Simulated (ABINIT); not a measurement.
Related calculations, starting from InP (F-43m).

Symmetry: F-43m, No. 216, cubic system. The conventional cell has a = 5.869 Å, b = 5.869 Å, c = 5.869 Å, α = 90.00°, β = 90.00°, γ = 90.00°. In has 4 P at 2.54 Å nearest. P has 4 In at 2.54 Å nearest. Farther neighbours are not listed.

```
In P
1.0
     0.00000    2.93435    2.93435
     2.93435    0.00000    2.93435
     2.93435    2.93435    0.00000
In P
1 1
Direct
  0.00000 0.00000 0.00000
  0.25000 0.25000 0.25000
```

The cell and positions come from the Crystallography Open Database and are kept as given unless a step says otherwise.

G0W0 on LDA (4×4×4 mesh, Godby-Needs plasmon pole), bands and screening cutoff raised together. Program: ABINIT 10.8.3.

```tsv
run	1000 / bands	G0W0 gap (eV)
609 bands, screening to 359.2 eV	1.642	1.310
267 bands, screening to 203.5 eV	3.745	1.309
173 bands, screening to 149.7 eV	5.78	1.316
```

Q: Fit the values against 1000 / bands by a straight line and predict the withheld run, 400 bands, screening to 269.4 eV (1000 / bands = 2.5). How good is the prediction?

Least squares: the means are x = 3.723 and y = 1.312 eV; Σ(x − x̄)(y − ȳ) = 0.01232 and Σ(x − x̄)² = 8.564, so the slope is 0.001439.

G0W0: 1.306 +0.00144 x eV, with an r.m.s. residual of 0.002 eV. It predicts 1.310 eV; the run gave 1.309 eV, a miss of −0.001 eV, 14 % of the range of the series. The form holds roughly.

The intercept estimates the gap at the basis limit on this mesh.

Limits: not at the basis limit; screening runs away on this mesh; no spin-orbit coupling; coarse k mesh.

Measured cost of this study's runs, whether or not they are used above (ABINIT, LDA, InP, 2 atoms, cutoff 33 Ha), all on 4 MPI ranks of Arm Neoverse V1, shared host:

| run | k-mesh | bands | screening cutoff | frequencies | wall time |
| --- | --- | --- | --- | --- | --- |
| SCF | 6×6×6 | – | – | – | 14 s |
| states at fixed density | 4×4×4 | 1303 | – | – | 76 s |
| screening | 4×4×4 | 173 | 5.5 Ha | plasmon pole | 58 s |
| G0W0 self-energy | 4×4×4 | 173 | 5.5 Ha | plasmon pole | 18 s |
| screening | 4×4×4 | 267 | 7.5 Ha | plasmon pole | 2.2 min |
| G0W0 self-energy | 4×4×4 | 267 | 7.5 Ha | plasmon pole | 66 s |
| screening | 4×4×4 | 400 | 9.9 Ha | plasmon pole | 5.5 min |
| G0W0 self-energy | 4×4×4 | 400 | 9.9 Ha | plasmon pole | 3.9 min |
| screening | 4×4×4 | 609 | 13.2 Ha | plasmon pole | 17 min |
| G0W0 self-energy | 4×4×4 | 609 | 13.2 Ha | plasmon pole | 12 min |

Each time is that of one step. Some steps read the files of earlier runs, which need not all be listed here.

[Paths, hosts, dates, memory and timing lines, banners, echoed tables and standing remarks are left out of the program output.]

[Logs are printed without paths, hosts, clocks, repeated set-up lines and the standing remarks that a program may print on its own settings, such as how far it seeks lower states.]

[Runs of the session that timed out or met a known fault of the program may be left out.]

[Hosts, paths, dates, database ids (printed as entryN), source tags and the programs' standing remarks are cut or masked in the printed files.]

[G0W0 gaps are taken among the corrected bands and points alone; a level outside them can change the order at an edge.]

[Where the unnamed code stands beside ABINIT at settings called matched, ABINIT's density can come from a denser mesh and the files from another edition; pairs whose starting gaps differed by over 0.03 eV were left out, so agreement reads better than it is.]
